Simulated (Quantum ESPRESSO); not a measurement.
**Magnetic state of TbCd from several starts**

A self-consistent run ends on one state, which hangs on the start. Several orders of TbCd are started in Quantum ESPRESSO and their energies compared.

Program: Quantum ESPRESSO 7.5. Level of theory: PBE with U = 3.6 eV on Tb f (atomic projectors); plane waves with SSSP 1.3 efficiency PBE potentials, no spin-orbit coupling. Results are calculated unless marked as measured.

Most raw output is cut from this account.

**1. The structure**

Symmetry: Pm-3m, No. 221, cubic system. The conventional cell has a = 3.734 Å, b = 3.734 Å, c = 3.734 Å, α = 90.00°, β = 90.00°, γ = 90.00°. Tb has 8 Cd at 3.23 Å nearest. Nearest to Cd lie 8 Tb at 3.23 Å. Farther neighbours are not listed.

The cell comes from the Crystallography Open Database.

**2. Start 1: ferro +**

The signs are those of the starting moments on the seeded atoms, the atoms that are given a moment.

The input, pw.in:

```
&CONTROL
  calculation = 'scf'
  prefix = 'pwscf'
  outdir = './tmp'
  pseudo_dir = './pseudo'
  disk_io = 'nowf'
  tprnfor = .true.
  tstress = .true.
/
&SYSTEM
  ibrav = 0
  celldm(1) = 8
  nat = 2
  ntyp = 2
  ecutwfc = 60
  ecutrho = 480
  nbnd = 26
  occupations = 'smearing'
  smearing = 'fd'
  degauss = 0.00999582
  nspin = 2
  starting_magnetization(1) = 0.3158
  starting_magnetization(2) = 0
/
&ELECTRONS
  conv_thr = 4d-09
  electron_maxstep = 150
  mixing_beta = 0.3
/
ATOMIC_SPECIES
Tb    158.9254 Tb.paw.z_19.atompaw.wentzcovitch.v1.2.upf
Cd    112.4140 Cd.pbe-dn-rrkjus_psl.0.3.1.UPF
CELL_PARAMETERS alat
   0.8820296686691    0.0000000000000    0.0000000000000
   0.0000000000000    0.8820296686691    0.0000000000000
   0.0000000000000    0.0000000000000    0.8820296686691
ATOMIC_POSITIONS crystal
Tb      0.0000000000    0.0000000000    0.0000000000
Cd      0.5000000000    0.5000000000    0.5000000000
K_POINTS automatic
8 8 8 0 0 0
HUBBARD {atomic}
U Tb-4f 3.6000
```

Started as:

```bash
$ OMP_NUM_THREADS=1 mpirun -n 4 pw.x -nk 4 -in pw.in > pw.out
```

Wall time 77 s (4 MPI ranks of Arm Neoverse V1, shared host); peak memory 0.98 GiB; 5.1 min of CPU time.

Spin moment in the atom's sphere by atom:

```csv
atom,spin moment in the atom's sphere (μB)
Tb1,6.05
Cd2,0.02
```

Numbers from this step:

```
smearing term TS       : 0.3675 eV
pressure               : 2.252 GPa
magnetization          : 6.29 μB
absolute magnetization : 6.296 μB
final state            : ferromagnetic
```

Spin density in the ac plane at fractional y = 0.000, with atoms of Tb within 0.2 Å of it.

Ten even steps from '0' (0.0 e/Å³) to '9' (9.2 e/Å³), each cell a mean:
```
85200000000037
32000000000013
00000000000000
00000000000000
00000000000000
00000000000000
00000000000000
00000000000000
00000000000000
00000000000000
11000000000001
64100000000025
96200000000048
```
Columns run along a (3.7 Å), rows up along c (3.7 Å). Atoms in or near the plane, at fractional coordinates: Tb at (0.00, 0.00).

Valence density in the ac plane at fractional y = 0.000, with atoms of Tb within 0.2 Å of it. It is the smooth field of the valence electrons, not physical close to the nuclei.

Ten steps, logarithmic in the rise over the least value, from '_' (0 e/Å³) to '@' (15 e/Å³), each cell a mean:
```
@@@@##==::________..--**%%@@
%%##++--..__________::==**%%
++++--::____________..::==++
::::..________________..::::
____________________________
____________________________
____________________________
____________________________
....____________________....
==--::..______________..--==
##**==::..__________..--++##
@@%%**==..________..::++##%%
@@@@##++::________..--**%%@@
```
Columns run along a (3.7 Å), rows up along c (3.7 Å). Atoms in or near the plane, at fractional coordinates: Tb at (0.00, 0.00).

**3. Start 2: antiferro q=(1/2,1/2,1/2) +−**

The cell is doubled to 4 atoms to hold this order. The wavevector q is in fractions of the reciprocal vectors of the crystal's primitive cell, as the cells of these inputs are built from it; moments change sign between cells as cos(2π q·R).

The input, pw.in:

```
&CONTROL
  calculation = 'scf'
  prefix = 'pwscf'
  outdir = './tmp'
  pseudo_dir = './pseudo'
  disk_io = 'nowf'
  tprnfor = .true.
  tstress = .true.
/
&SYSTEM
  ibrav = 0
  celldm(1) = 8
  nat = 4
  ntyp = 3
  ecutwfc = 60
  ecutrho = 480
  nbnd = 41
  occupations = 'smearing'
  smearing = 'fd'
  degauss = 0.00999582
  nspin = 2
  starting_magnetization(1) = 0.3158
  starting_magnetization(2) = -0.3158
  starting_magnetization(3) = 0
/
&ELECTRONS
  conv_thr = 8d-09
  electron_maxstep = 150
  mixing_beta = 0.3
/
ATOMIC_SPECIES
Tb1   158.9254 Tb.paw.z_19.atompaw.wentzcovitch.v1.2.upf
Tb2   158.9254 Tb.paw.z_19.atompaw.wentzcovitch.v1.2.upf
Cd    112.4140 Cd.pbe-dn-rrkjus_psl.0.3.1.UPF
CELL_PARAMETERS alat
   1.7640593373382    0.0000000000000    0.0000000000000
   0.8820296686691    0.8820296686691    0.0000000000000
   0.8820296686691    0.0000000000000    0.8820296686691
ATOMIC_POSITIONS crystal
Tb1     0.0000000000    0.0000000000    0.0000000000
Tb2     0.5000000000    0.0000000000    0.0000000000
Cd      0.7500000000    0.5000000000    0.5000000000
Cd      0.2500000000    0.5000000000    0.5000000000
K_POINTS automatic
4 8 8 0 0 0
HUBBARD {atomic}
U Tb1-4f 3.6000
U Tb2-4f 3.6000
```

Wall time 5 min (4 MPI ranks); peak memory 1.9 GiB.

Spin moment in the atom's sphere by atom:

```csv
atom,spin moment in the atom's sphere (μB)
Tb1,5.92
Tb2,-6.09
Cd3,-0.01
Cd4,-0.01
```

Read from the output:

```
smearing term TS       : 0.7688 eV
pressure               : 2.118 GPa
magnetization          : -0.281 μB
absolute magnetization : 12.24 μB
final state            : antiferromagnetic
```

Spin density in the ac plane at fractional y = 0.000, with atoms of Tb within 0.2 Å of it.

Ten even steps from '0' (-8.95 × 1e0 e/Å³) to '9' (7.92 × 1e0 e/Å³), each cell a mean:
```
986555555410245555557
776555555542345555555
555555555555445555555
555555555555555555555
555555555555555555555
555555555555555555555
555555555555555555555
555555555555555555555
555555555555555555555
555555555555555555555
555555555555555555555
555555554445555555566
755555553124555555678
975555554101455555579
```
Columns run along a (7.5 Å), rows up along c (5.3 Å). Atoms in or near the plane, at fractional coordinates: Tb at (0.00, 0.00), Tb at (0.50, 0.00).

Valence density in the ac plane at fractional y = 0.000, with atoms of Tb within 0.2 Å of it. It is the smooth field of the valence electrons, not physical close to the nuclei.

Ten steps, logarithmic in the rise over the least value, from '0' (0 e/Å³) to '9' (15 e/Å³), each cell a mean:
```
997310014799852000268
887520001478863100025
466520000135654100002
123321000002333100000
001110000000011000000
000000000000000000000
000000000000000000000
000000000000000000000
000000000000000000000
000000121100000012210
100001244320000013443
410000257753000014676
852000158986300003689
985100036999630001589
```
Columns run along a (7.5 Å), rows up along c (5.3 Å). Atoms in or near the plane, at fractional coordinates: Tb at (0.00, 0.00), Tb at (0.50, 0.00).

**4. Start 3: antiferro q=(0,1/2,1/2) +−**

The cell is doubled to 4 atoms to hold this order.

pw.in: that of step 3 with these lines changed.

```diff
@@ -35,12 +35,12 @@
 CELL_PARAMETERS alat
-   1.7640593373382    0.0000000000000    0.0000000000000
-   0.8820296686691    0.8820296686691    0.0000000000000
-   0.8820296686691    0.0000000000000    0.8820296686691
+   0.8820296686691    0.0000000000000    0.0000000000000
+   0.0000000000000    1.7640593373382    0.0000000000000
+   0.0000000000000    0.8820296686691    0.8820296686691
 ATOMIC_POSITIONS crystal
 Tb1     0.0000000000    0.0000000000    0.0000000000
-Tb2     0.5000000000    0.0000000000    0.0000000000
-Cd      0.7500000000    0.5000000000    0.5000000000
-Cd      0.2500000000    0.5000000000    0.5000000000
+Tb2     0.0000000000    0.5000000000    0.0000000000
+Cd      0.5000000000    0.0000000000    0.5000000000
+Cd      0.5000000000    0.5000000000    0.5000000000
 K_POINTS automatic
-4 8 8 0 0 0
+8 4 8 0 0 0
 HUBBARD {atomic}
```

It took 13 min on 4 MPI ranks; peak memory 2.1 GiB.

Spin moment in the atom's sphere by atom:

```csv
atom,spin moment in the atom's sphere (μB)
Tb1,6.07
Tb2,-6.18
Cd3,0.00
Cd4,0.00
```

Read from the output:

* smearing term TS: 0.6289 eV
* pressure: 1.764 GPa
* magnetization: -0.14 μB
* absolute magnetization: 12.67 μB
* final state: antiferromagnetic

**5. Run 4 (antiferro q=(0,0,1/2) +−)**

The cell is doubled to 4 atoms to hold this order.

pw.in: that of step 4 with these lines changed.

```diff
@@ -36,11 +36,11 @@
    0.8820296686691    0.0000000000000    0.0000000000000
-   0.0000000000000    1.7640593373382    0.0000000000000
-   0.0000000000000    0.8820296686691    0.8820296686691
+   0.0000000000000    0.8820296686691    0.0000000000000
+   0.0000000000000    0.0000000000000    1.7640593373382
 ATOMIC_POSITIONS crystal
 Tb1     0.0000000000    0.0000000000    0.0000000000
-Tb2     0.0000000000    0.5000000000    0.0000000000
-Cd      0.5000000000    0.0000000000    0.5000000000
-Cd      0.5000000000    0.5000000000    0.5000000000
+Tb2     0.0000000000    0.0000000000    0.5000000000
+Cd      0.5000000000    0.5000000000    0.2500000000
+Cd      0.5000000000    0.5000000000    0.7500000000
 K_POINTS automatic
-8 4 8 0 0 0
+8 8 4 0 0 0
 HUBBARD {atomic}
```

Elapsed: 14 min, on 4 MPI ranks; peak memory 2.1 GiB.

Numbers from this step:

```yaml
smearing_term_ts: 0.7026 eV
pressure: 2.515 GPa
magnetization: -0.556 μB
absolute_magnetization: 12.29 μB
final_state: antiferromagnetic
largest_moment: 6.194 μB
```

**6. Start 5: no spin polarisation**

The input, pw.in:

```
&CONTROL
  calculation = 'scf'
  prefix = 'pwscf'
  outdir = './tmp'
  pseudo_dir = './pseudo'
  disk_io = 'nowf'
  tprnfor = .true.
  tstress = .true.
/
&SYSTEM
  ibrav = 0
  celldm(1) = 8
  nat = 2
  ntyp = 2
  ecutwfc = 60
  ecutrho = 480
  nbnd = 23
  occupations = 'smearing'
  smearing = 'fd'
  degauss = 0.00999582
/
&ELECTRONS
  conv_thr = 4d-09
  electron_maxstep = 150
  mixing_beta = 0.3
/
ATOMIC_SPECIES
Tb    158.9254 Tb.paw.z_19.atompaw.wentzcovitch.v1.2.upf
Cd    112.4140 Cd.pbe-dn-rrkjus_psl.0.3.1.UPF
CELL_PARAMETERS alat
   0.8820296686691    0.0000000000000    0.0000000000000
   0.0000000000000    0.8820296686691    0.0000000000000
   0.0000000000000    0.0000000000000    0.8820296686691
ATOMIC_POSITIONS crystal
Tb      0.0000000000    0.0000000000    0.0000000000
Cd      0.5000000000    0.5000000000    0.5000000000
K_POINTS automatic
8 8 8 0 0 0
HUBBARD {atomic}
U Tb-4f 3.6000
```

Wall time 43 s (4 MPI ranks); peak memory 0.89 GiB.

This step gave:

| Item | Value |
| --- | --- |
| smearing term TS | 1.194 eV |
| pressure | 2.958 GPa |
| final state | non-magnetic (no spin polarisation) |

**7. Ranking**

An order is kept where moments of 0.15 μB or more survive with the typed signs; meshes match where a doubled cell samples the same k points as the first cell.

Orders:

```csv
start,final state,typed order kept,energy over the lowest (meV a seeded atom),largest site moment (μB),net moment (μB a cell of the first run),mesh matched,CPU time (s)
ferro +,ferromagnetic,yes,297.3,6.051,6.29,yes,307.8
"antiferro q=(1/2,1/2,1/2) +-",antiferromagnetic,yes,378.3,6.086,0.1404,yes,1190
"antiferro q=(0,1/2,1/2) +-",antiferromagnetic,yes,0,6.176,0.06997,yes,3168
"antiferro q=(0,0,1/2) +-",antiferromagnetic,yes,160.9,6.194,0.2778,yes,3305
no spin polarisation,non-magnetic,-,9520,0,0,yes,170.4
```

**8. Fillings of the first corrected shells**

```csv
start,type,spin,occupation numbers
ferro +,Tb,up,1.000 1.000 1.000 1.000 1.000 1.000 1.000
ferro +,Tb,down,0.003 0.005 0.005 0.005 0.382 0.382 0.382
"antiferro q=(1/2,1/2,1/2) +-",Tb1,up,1.000 1.000 1.000 1.000 1.000 1.000 1.000
"antiferro q=(1/2,1/2,1/2) +-",Tb1,down,0.003 0.006 0.006 0.006 0.389 0.389 0.389
"antiferro q=(1/2,1/2,1/2) +-",Tb2,up,0.002 0.002 0.002 0.268 0.268 0.268 0.316
"antiferro q=(1/2,1/2,1/2) +-",Tb2,down,1.000 1.000 1.000 1.000 1.000 1.000 1.000
"antiferro q=(0,1/2,1/2) +-",Tb1,up,1.000 1.000 1.000 1.000 1.000 1.000 1.000
"antiferro q=(0,1/2,1/2) +-",Tb1,down,0.003 0.003 0.004 0.010 0.048 0.048 0.995
"antiferro q=(0,1/2,1/2) +-",Tb2,up,0.012 0.152 0.152 0.160 0.162 0.215 0.215
"antiferro q=(0,1/2,1/2) +-",Tb2,down,1.000 1.000 1.000 1.000 1.000 1.000 1.000
"antiferro q=(0,0,1/2) +-",Tb1,up,0.999 0.999 0.999 1.000 1.000 1.000 1.000
"antiferro q=(0,0,1/2) +-",Tb1,down,0.001 0.002 0.003 0.003 0.003 0.678 0.678
"antiferro q=(0,0,1/2) +-",Tb2,up,0.012 0.115 0.115 0.158 0.215 0.215 0.237
"antiferro q=(0,0,1/2) +-",Tb2,down,1.000 1.000 1.000 1.000 1.000 1.000 1.000
```

**9. Results**

```
moments, largest by run                         : 6.05, 6.09, 6.18, 6.19, 0 μB
spread of the energies of the runs with moments : 378 meV a seeded atom
```

Under a U these runs seem to end in unlike orbital states: the fillings of their corrected shells differ, or their energies lie too far apart for exchange alone. The differences are then no exchange energies, and the ranking says little of the magnetic order. Seeding all runs from one set of occupation matrices is the usual remedy. Open 4f shells have many stationary orbital fillings, so the state need not be the lowest, and spin-only moments miss the orbital part. Energies are free energies at an electronic temperature of 1580 K, which lowers moments and differences where the moments are itinerant.

[Logs and program files are shortened in this print: banners, set-up blocks, solver, clock and traceback lines can be left out without a mark of their own.]

[Logs are printed without paths, hosts, clocks, repeated set-up lines and the standing remarks that a program may print on its own settings, such as how far it seeks lower states.]

[Hosts, paths, dates, database ids (printed as entryN), source tags and the programs' standing remarks are cut or masked in the printed files.]

[Where a cell is said to come from a database of computed structures, the database is the Materials Project.]
